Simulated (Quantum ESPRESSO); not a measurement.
# How the form of the Hubbard term moves the magnetism of NdCoO3

How much do the magnetic results of NdCoO3 hang on the form of the Hubbard term?

Program: Quantum ESPRESSO 7.5. Level of theory: PBE with U = 2.1 eV on Co d and U = 3.6 eV on Nd f (atomic projectors); plane waves with SSSP 1.3 efficiency PBE potentials, no spin-orbit coupling (settings of the first rung). Results are calculated unless marked as measured.

### Step 1. Set-up

It takes space group Pm-3m (No. 221, cubic). Conventional cell: a = 3.770 Å, b = 3.770 Å, c = 3.770 Å, α = 90.00°, β = 90.00°, γ = 90.00°. Nearest to Nd lie 12 O at 2.67 Å. Nearest to Co lie 6 O at 1.89 Å. O has 2 Co at 1.89 Å and 4 Nd at 2.67 Å nearest. Farther neighbours and most contacts between anions are not listed.

The cell comes from the Crystallography Open Database.

### Step 2. Rung 1, start ferro ++

File pw.in:

```
&CONTROL
  calculation = 'scf'
  prefix = 'pwscf'
  outdir = './tmp'
  pseudo_dir = './pseudo'
  disk_io = 'nowf'
/
&SYSTEM
  ibrav = 0
  celldm(1) = 8
  nat = 5
  ntyp = 3
  ecutwfc = 55
  ecutrho = 440
  nbnd = 37
  occupations = 'smearing'
  smearing = 'fd'
  degauss = 0.00999582
  nspin = 2
  starting_magnetization(1) = 0.2143
  starting_magnetization(2) = 0.1765
  starting_magnetization(3) = 0
/
&ELECTRONS
  conv_thr = 1d-08
  electron_maxstep = 150
  mixing_beta = 0.1
  diagonalization = 'cg'
/
ATOMIC_SPECIES
Nd    144.2420 Nd.paw.z_14.atompaw.wentzcovitch.v1.2.upf
Co     58.9332 Co_pbe_v1.2.uspp.F.UPF
O      15.9990 O.pbe-n-kjpaw_psl.0.1.UPF
CELL_PARAMETERS alat
   0.8905334362299    0.0000000000000    0.0000000000000
   0.0000000000000    0.8905334362299    0.0000000000000
   0.0000000000000    0.0000000000000    0.8905334362299
ATOMIC_POSITIONS crystal
Nd      0.0000000000    0.0000000000    0.0000000000
Co      0.5000000000    0.5000000000    0.5000000000
O       0.5000000000    0.5000000000    0.0000000000
O       0.0000000000    0.5000000000    0.5000000000
O       0.5000000000    0.0000000000    0.5000000000
K_POINTS automatic
6 6 6 0 0 0
HUBBARD {atomic}
U Nd-4f 3.6000
U Co-3d 2.1000
```

Started as:

```
OMP_NUM_THREADS=1 mpirun -n 2 pw.x -nk 2 -in pw.in > pw.out
```

Log:

```text
Program PWSCF v.7.5 starts

     file Nd.paw.z_14.atompaw.wentzcovitch.v1.2.upf: wavefunction(s)  6S 0P 5D 0D 0F renormalized
     file O.pbe-n-kjpaw_psl.0.1.UPF: wavefunction(s)  2P renormalized
     Message from routine setup:
     using ibrav=0 with symmetry is DISCOURAGED, use correct ibrav instead

     K-points division:     npool     =       2
     Subspace diagonalization in iterative solution of the eigenvalue problem:

     bravais-lattice index     =            0
     lattice parameter (alat)  =       8.0000  a.u.
     unit-cell volume          =     361.5935 (a.u.)^3
     number of atoms/cell      =            5
     number of atomic types    =            3
     number of electrons       =        49.00
     number of Kohn-Sham states=           37
     kinetic-energy cutoff     =      55.0000  Ry
     charge density cutoff     =     440.0000  Ry
     scf convergence threshold =      1.0E-08
     mixing beta               =       0.1000
     number of iterations used =            8  plain     mixing
     Exchange-correlation= SLA  PW   PBX  PBC
                           (   1   4   3   4   0   0   0)
     Hubbard projectors: atomic
     Hubbard parameters of DFT+U (Dudarev formulation) in eV:
     U(Nd-4f) =  3.6000
     U(Co-3d) =  2.1000

     Internal variables: lda_plus_u =T, lda_plus_u_kind = 0

     Internal variables: orbital_resolved =F, hub_pot_fix =F, apply_U = F

     celldm(1)=   8.000000  celldm(2)=   0.000000  celldm(3)=   0.000000
     celldm(4)=   0.000000  celldm(5)=   0.000000  celldm(6)=   0.000000

     crystal axes: (cart. coord. in units of alat)
               a(1) = (   0.890533   0.000000   0.000000 )
               a(2) = (   0.000000   0.890533   0.000000 )
               a(3) = (   0.000000   0.000000   0.890533 )

     reciprocal axes: (cart. coord. in units 2 pi/alat)
               b(1) = (  1.122922  0.000000  0.000000 )
               b(2) = (  0.000000  1.122922  0.000000 )
               b(3) = (  0.000000  0.000000  1.122922 )

     PseudoPot. # 1 for Nd read from file:
     Nd.paw.z_14.atompaw.wentzcovitch.v1.2.upf
     Pseudo is Projector augmented-wave + core cor, Zval = 14.0

     PseudoPot. # 2 for Co read from file:
     Co_pbe_v1.2.uspp.F.UPF
     Pseudo is Ultrasoft + core correction, Zval = 17.0

     PseudoPot. # 3 for O  read from file:
     O.pbe-n-kjpaw_psl.0.1.UPF
     Pseudo is Projector augmented-wave + core cor, Zval =  6.0

     atomic species   valence    mass     pseudopotential
     Nd               14.00   144.24200     Nd( 1.00)
     Co               17.00    58.93320     Co( 1.00)
     O                 6.00    15.99900     O ( 1.00)

     Starting magnetic structure
     atomic species   magnetization
     Nd              0.214
     Co              0.176
     O               0.000

     48 Sym. Ops., with inversion, found

   Cartesian axes

     site n.     atom                  positions (alat units)
         1        Nd     tau(   1) = (   0.0000000   0.0000000   0.0000000  )
         2        Co     tau(   2) = (   0.4452667   0.4452667   0.4452667  )
         3        O      tau(   3) = (   0.4452667   0.4452667   0.0000000  )
         4        O      tau(   4) = (   0.0000000   0.4452667   0.4452667  )
         5        O      tau(   5) = (   0.4452667   0.0000000   0.4452667  )

     number of k points=    20  Fermi-Dirac smearing, width (Ry)=  0.0100
                       cart. coord. in units 2pi/alat
        k(    1) = (   0.0000000   0.0000000   0.0000000), wk =   0.0046296
        k(    2) = (   0.0000000   0.0000000   0.1871537), wk =   0.0277778
        k(    3) = (   0.0000000   0.0000000   0.3743075), wk =   0.0277778
        k(    4) = (   0.0000000   0.0000000  -0.5614612), wk =   0.0138889
        k(    5) = (   0.0000000   0.1871537   0.1871537), wk =   0.0555556
        [... 15 further k-points ...]

     Dense  grid:    56259 G-vectors     FFT dimensions: (  48,  48,  48)

     Smooth grid:    19933 G-vectors     FFT dimensions: (  36,  36,  36)

     Check: negative core charge=   -0.000012
     Generating pointlists ...
     new r_m :   0.2598 (alat units)  2.0780 (a.u.) for type    1
     new r_m :   0.1837 (alat units)  1.4694 (a.u.) for type    2
     new r_m :   0.1837 (alat units)  1.4694 (a.u.) for type    3

     Initial potential from superposition of free atoms

     starting charge      47.9938, renormalised to      49.0000

     STARTING HUBBARD OCCUPATIONS:

     =================== HUBBARD OCCUPATIONS ===================
     ------------------------ ATOM    1 ------------------------
     Tr[ns(  1)] (up, down, total) =   3.00000  0.00000  3.00000
     Atomic magnetic moment for atom   1 =   3.00000
     [... lines left out ...]
     ------------------------ ATOM    2 ------------------------
     Tr[ns(  2)] (up, down, total) =   5.00000  2.00000  7.00000
     Atomic magnetic moment for atom   2 =   3.00000
     [... lines left out ...]
     Number of occupied Hubbard levels =   10.0000

     Atomic wfc used for Hubbard projectors are NOT orthogonalized

     Starting wfcs are   57 randomized atomic wfcs
     Checking if some PAW data can be deallocated...

     Self-consistent Calculation

     iteration #  1     ecut=    55.00 Ry     beta= 0.10
     CG style diagonalization
     ethr =  1.00E-02,  avg # of iterations =  2.1

     =================== HUBBARD OCCUPATIONS ===================
     ------------------------ ATOM    1 ------------------------
     Tr[ns(  1)] (up, down, total) =   5.02946  0.05810  5.08756
     Atomic magnetic moment for atom   1 =   4.97135
     [... lines left out ...]
     ------------------------ ATOM    2 ------------------------
     Tr[ns(  2)] (up, down, total) =   4.20100  0.59642  4.79742
     Atomic magnetic moment for atom   2 =   3.60458
     [... lines left out ...]
     Number of occupied Hubbard levels =    9.8850

     total energy              =    -959.99369733 Ry
     estimated scf accuracy    <       9.04978928 Ry

     total magnetization       =     8.99 Bohr mag/cell
     absolute magnetization    =     9.06 Bohr mag/cell

     iteration #  2     ecut=    55.00 Ry     beta= 0.10
     CG style diagonalization
     ethr =  1.00E-02,  avg # of iterations =  3.0

     total energy              =    -960.40147543 Ry
     estimated scf accuracy    <      11.72962324 Ry

     total magnetization       =     1.00 Bohr mag/cell
     absolute magnetization    =     1.14 Bohr mag/cell

     [... further iterations left out ...]

     iteration # 59     ecut=    55.00 Ry     beta= 0.10
     CG style diagonalization
     ethr =  1.26E-10,  avg # of iterations =  3.2

     total energy              =    -960.99903508 Ry
     estimated scf accuracy    <       0.00000003 Ry

     total magnetization       =     4.36 Bohr mag/cell
     absolute magnetization    =     4.61 Bohr mag/cell

     iteration # 60     ecut=    55.00 Ry     beta= 0.10
     CG style diagonalization
     ethr =  6.19E-11,  avg # of iterations =  3.1

     Magnetic moment per site  (integrated on atomic sphere of radius R)
     atom   1 (R=0.260)  charge= 10.5473  magn=  3.1761
     atom   2 (R=0.184)  charge= 14.0313  magn=  1.0372
     atom   3 (R=0.184)  charge=  5.2188  magn= -0.0216
     atom   4 (R=0.184)  charge=  5.2188  magn= -0.0216
     atom   5 (R=0.184)  charge=  5.2188  magn= -0.0216

     End of self-consistent calculation

     =================== HUBBARD OCCUPATIONS ===================
     ------------------------ ATOM    1 ------------------------
     Tr[ns(  1)] (up, down, total) =   3.34223  0.08547  3.42770
     Atomic magnetic moment for atom   1 =   3.25675
     [... lines left out ...]
     ------------------------ ATOM    2 ------------------------
     Tr[ns(  2)] (up, down, total) =   4.35792  3.36396  7.72188
     Atomic magnetic moment for atom   2 =   0.99396
     [... lines left out ...]
     Number of occupied Hubbard levels =   11.1496

     [... lines left out ...]
     the Fermi energy is    14.0619 ev

!    total energy              =    -960.99903508 Ry
     estimated scf accuracy    <          1.0E-08 Ry
     smearing contrib. (-TS)   =      -0.03076362 Ry
     internal energy E=F+TS    =    -960.96827147 Ry

     The total energy is F=E-TS. E is the sum of the following terms:
     one-electron contribution =    -231.33970239 Ry
     hartree contribution      =     154.68992329 Ry
     xc contribution           =     -69.38046741 Ry
     ewald contribution        =    -356.85984616 Ry
     Hubbard energy            =       0.19849000 Ry
     one-center paw contrib.   =    -458.27666880 Ry

     total magnetization       =     4.36 Bohr mag/cell
     absolute magnetization    =     4.61 Bohr mag/cell

     convergence has been achieved in  60 iterations

=------------------------------------------------------------------------------=
   JOB DONE.
=------------------------------------------------------------------------------=
```

The job ended after 5.6 min (2 MPI ranks of Arm Neoverse V2, shared host; peak memory 0.78 GiB).

Spin moment in the atom's sphere by atom:

```tsv
atom	spin moment in the atom's sphere (μB)
Nd1	3.18
Co2	1.04
O3	-0.02
O4	-0.02
O5	-0.02
```

This step gave:

* magnetization: 4.361 μB
* final state: ferromagnetic

### Step 3. Rung 1, start ferri +-

Changes to pw.in since step 2:

```diff
@@ -14,3 +14,3 @@
   ecutrho = 440
-  nbnd = 37
+  nbnd = 34
   occupations = 'smearing'
@@ -20,3 +20,3 @@
   starting_magnetization(1) = 0.2143
-  starting_magnetization(2) = 0.1765
+  starting_magnetization(2) = -0.1765
   starting_magnetization(3) = 0
```

Log:

```text
     [... lines left out ...]
Program PWSCF v.7.5 starts
     [... lines left out ...]
     number of atoms/cell      =            5
     [... lines left out ...]
     number of electrons       =        49.00
     number of Kohn-Sham states=           34
     kinetic-energy cutoff     =      55.0000  Ry
     charge density cutoff     =     440.0000  Ry
     scf convergence threshold =      1.0E-08
     [... lines left out ...]
     48 Sym. Ops., with inversion, found
     [... lines left out ...]
     number of k points=    20  Fermi-Dirac smearing, width (Ry)=  0.0100
     [... lines left out ...]
     iteration # 48     ecut=    55.00 Ry     beta= 0.10
     [... lines left out ...]
     Magnetic moment per site  (integrated on atomic sphere of radius R)
     atom   1 (R=0.260)  charge= 10.5348  magn=  3.1406
     atom   2 (R=0.184)  charge= 14.0349  magn= -0.9851
     atom   3 (R=0.184)  charge=  5.2188  magn= -0.0279
     atom   4 (R=0.184)  charge=  5.2188  magn= -0.0279
     atom   5 (R=0.184)  charge=  5.2188  magn= -0.0279
     [... lines left out ...]
     Tr[ns(  1)] (up, down, total) =   3.31780  0.08873  3.40653
     [... lines left out ...]
     Tr[ns(  2)] (up, down, total) =   3.39396  4.33561  7.72957
     [... lines left out ...]
     the Fermi energy is    14.1137 ev
!    total energy              =    -961.00963736 Ry
     estimated scf accuracy    <          3.7E-09 Ry
     smearing contrib. (-TS)   =      -0.02618121 Ry
     [... lines left out ...]
     total magnetization       =     2.13 Bohr mag/cell
     absolute magnetization    =     4.56 Bohr mag/cell
     convergence has been achieved in  48 iterations
```

Wall time 4.6 min (2 MPI ranks); peak memory 0.77 GiB.

Spin moment in the atom's sphere by atom:

```tsv
atom	spin moment in the atom's sphere (μB)
Nd1	3.14
Co2	-0.99
O3	-0.03
O4	-0.03
O5	-0.03
```

Read from the output:

```yaml
magnetization: 2.13 μB
final_state: ferrimagnetic
```

### Step 4. Rung 2, start ferro ++

Changes to pw.in since step 3:

```diff
@@ -14,3 +14,3 @@
   ecutrho = 440
-  nbnd = 34
+  nbnd = 37
   occupations = 'smearing'
@@ -20,3 +20,3 @@
   starting_magnetization(1) = 0.2143
-  starting_magnetization(2) = -0.1765
+  starting_magnetization(2) = 0.1765
   starting_magnetization(3) = 0
@@ -45,3 +45,3 @@
 6 6 6 0 0 0
-HUBBARD {atomic}
+HUBBARD {norm-atomic}
 U Nd-4f 3.6000
```

Log:

```text
     [... lines left out ...]
Program PWSCF v.7.5 starts
     [... lines left out ...]
     number of atoms/cell      =            5
     [... lines left out ...]
     number of electrons       =        49.00
     number of Kohn-Sham states=           37
     kinetic-energy cutoff     =      55.0000  Ry
     charge density cutoff     =     440.0000  Ry
     scf convergence threshold =      1.0E-08
     [... lines left out ...]
     48 Sym. Ops., with inversion, found
     [... lines left out ...]
     number of k points=    20  Fermi-Dirac smearing, width (Ry)=  0.0100
     [... lines left out ...]
     iteration # 45     ecut=    55.00 Ry     beta= 0.10
     [... lines left out ...]
     Magnetic moment per site  (integrated on atomic sphere of radius R)
     atom   1 (R=0.260)  charge= 10.5473  magn=  3.1762
     atom   2 (R=0.184)  charge= 14.0311  magn=  1.0376
     atom   3 (R=0.184)  charge=  5.2189  magn= -0.0216
     atom   4 (R=0.184)  charge=  5.2189  magn= -0.0216
     atom   5 (R=0.184)  charge=  5.2189  magn= -0.0216
     [... lines left out ...]
     Tr[ns(  1)] (up, down, total) =   3.34150  0.08544  3.42693
     [... lines left out ...]
     Tr[ns(  2)] (up, down, total) =   4.35114  3.36193  7.71307
     [... lines left out ...]
     the Fermi energy is    14.0636 ev
!    total energy              =    -960.99842907 Ry
     estimated scf accuracy    <          5.9E-09 Ry
     smearing contrib. (-TS)   =      -0.03072788 Ry
     [... lines left out ...]
     total magnetization       =     4.36 Bohr mag/cell
     absolute magnetization    =     4.61 Bohr mag/cell
     convergence has been achieved in  45 iterations
```

It took 4.4 min on 2 MPI ranks; peak memory 0.78 GiB; 8.7 min of CPU time.

Numbers from this step:

* magnetization: 4.361 μB
* final state: ferromagnetic
* largest moment: 3.176 μB

### Step 5. Rung 2, start ferri +-

Changes to pw.in since step 4:

```diff
@@ -14,3 +14,3 @@
   ecutrho = 440
-  nbnd = 37
+  nbnd = 34
   occupations = 'smearing'
@@ -20,3 +20,3 @@
   starting_magnetization(1) = 0.2143
-  starting_magnetization(2) = 0.1765
+  starting_magnetization(2) = -0.1765
   starting_magnetization(3) = 0
```

Log:

```text
     [... lines left out ...]
Program PWSCF v.7.5 starts
     [... lines left out ...]
     number of atoms/cell      =            5
     [... lines left out ...]
     number of electrons       =        49.00
     number of Kohn-Sham states=           34
     kinetic-energy cutoff     =      55.0000  Ry
     charge density cutoff     =     440.0000  Ry
     scf convergence threshold =      1.0E-08
     [... lines left out ...]
     48 Sym. Ops., with inversion, found
     [... lines left out ...]
     number of k points=    20  Fermi-Dirac smearing, width (Ry)=  0.0100
     [... lines left out ...]
     iteration # 38     ecut=    55.00 Ry     beta= 0.10
     [... lines left out ...]
     Magnetic moment per site  (integrated on atomic sphere of radius R)
     atom   1 (R=0.260)  charge= 10.5348  magn=  3.1407
     atom   2 (R=0.184)  charge= 14.0347  magn= -0.9856
     atom   3 (R=0.184)  charge=  5.2189  magn= -0.0279
     atom   4 (R=0.184)  charge=  5.2189  magn= -0.0279
     atom   5 (R=0.184)  charge=  5.2189  magn= -0.0279
     [... lines left out ...]
     Tr[ns(  1)] (up, down, total) =   3.31702  0.08868  3.40570
     [... lines left out ...]
     Tr[ns(  2)] (up, down, total) =   3.39175  4.32883  7.72058
     [... lines left out ...]
     the Fermi energy is    14.1157 ev
!    total energy              =    -961.00899903 Ry
     estimated scf accuracy    <          3.2E-09 Ry
     smearing contrib. (-TS)   =      -0.02615562 Ry
     [... lines left out ...]
     total magnetization       =     2.13 Bohr mag/cell
     absolute magnetization    =     4.56 Bohr mag/cell
     convergence has been achieved in  38 iterations
```

Elapsed: 3.7 min, on 2 MPI ranks; peak memory 0.77 GiB; 7.3 min of CPU time.

Read from the output:

| Quantity | Value |
| --- | --- |
| magnetization | 2.129 μB |
| final state | ferrimagnetic |
| largest moment | 3.141 μB |

### Step 6. Rung 3, start ferro ++

Changes to pw.in since step 5:

```diff
@@ -14,3 +14,3 @@
   ecutrho = 440
-  nbnd = 34
+  nbnd = 37
   occupations = 'smearing'
@@ -20,3 +20,3 @@
   starting_magnetization(1) = 0.2143
-  starting_magnetization(2) = -0.1765
+  starting_magnetization(2) = 0.1765
   starting_magnetization(3) = 0
@@ -45,3 +45,3 @@
 6 6 6 0 0 0
-HUBBARD {norm-atomic}
+HUBBARD {ortho-atomic}
 U Nd-4f 3.6000
```

Log:

```text
     [... lines left out ...]
Program PWSCF v.7.5 starts
     [... lines left out ...]
     number of atoms/cell      =            5
     [... lines left out ...]
     number of electrons       =        49.00
     number of Kohn-Sham states=           37
     kinetic-energy cutoff     =      55.0000  Ry
     charge density cutoff     =     440.0000  Ry
     scf convergence threshold =      1.0E-08
     [... lines left out ...]
     48 Sym. Ops., with inversion, found
     [... lines left out ...]
     number of k points=    20  Fermi-Dirac smearing, width (Ry)=  0.0100
     [... lines left out ...]
     iteration # 89     ecut=    55.00 Ry     beta= 0.10
     [... lines left out ...]
[key lines of the parts left out:]
total energy              =    -961.00146401 Ry
total magnetization       =     4.08 Bohr mag/cell
```

Run time: 8.7 min. Hardware: 2 MPI ranks; peak memory 0.78 GiB.

Residual by cycle:

cycle, log10 residual and a bar from the least value:
```
        1        2.1 ##############################
        9       -0.6 ##############
       17       -0.4 ###############
       25       -0.2 ################
       33       -1.2 ##########
       41       -2.1 ####
       48       -2.5 ##
       56       -1.0 ###########
       64       -1.2 ##########
       72       -2.8 
       80       -1.5 ########
       88       -1.9 ######
```

The run was cut off at its time limit.

After 88 cycles the residual stands at 0.014.

(Continued in part 2 of 2.)

[Logs and program files are shortened in this print: banners, set-up blocks, solver, clock and traceback lines can be left out without a mark of their own.]

[Logs are printed without paths, hosts, clocks, repeated set-up lines and the standing remarks that a program may print on its own settings, such as how far it seeks lower states.]

[Hosts, paths, dates, database ids (printed as entryN), source tags and the programs' standing remarks are cut or masked in the printed files.]

[Where a cell is said to come from a database of computed structures, the database is the Materials Project.]
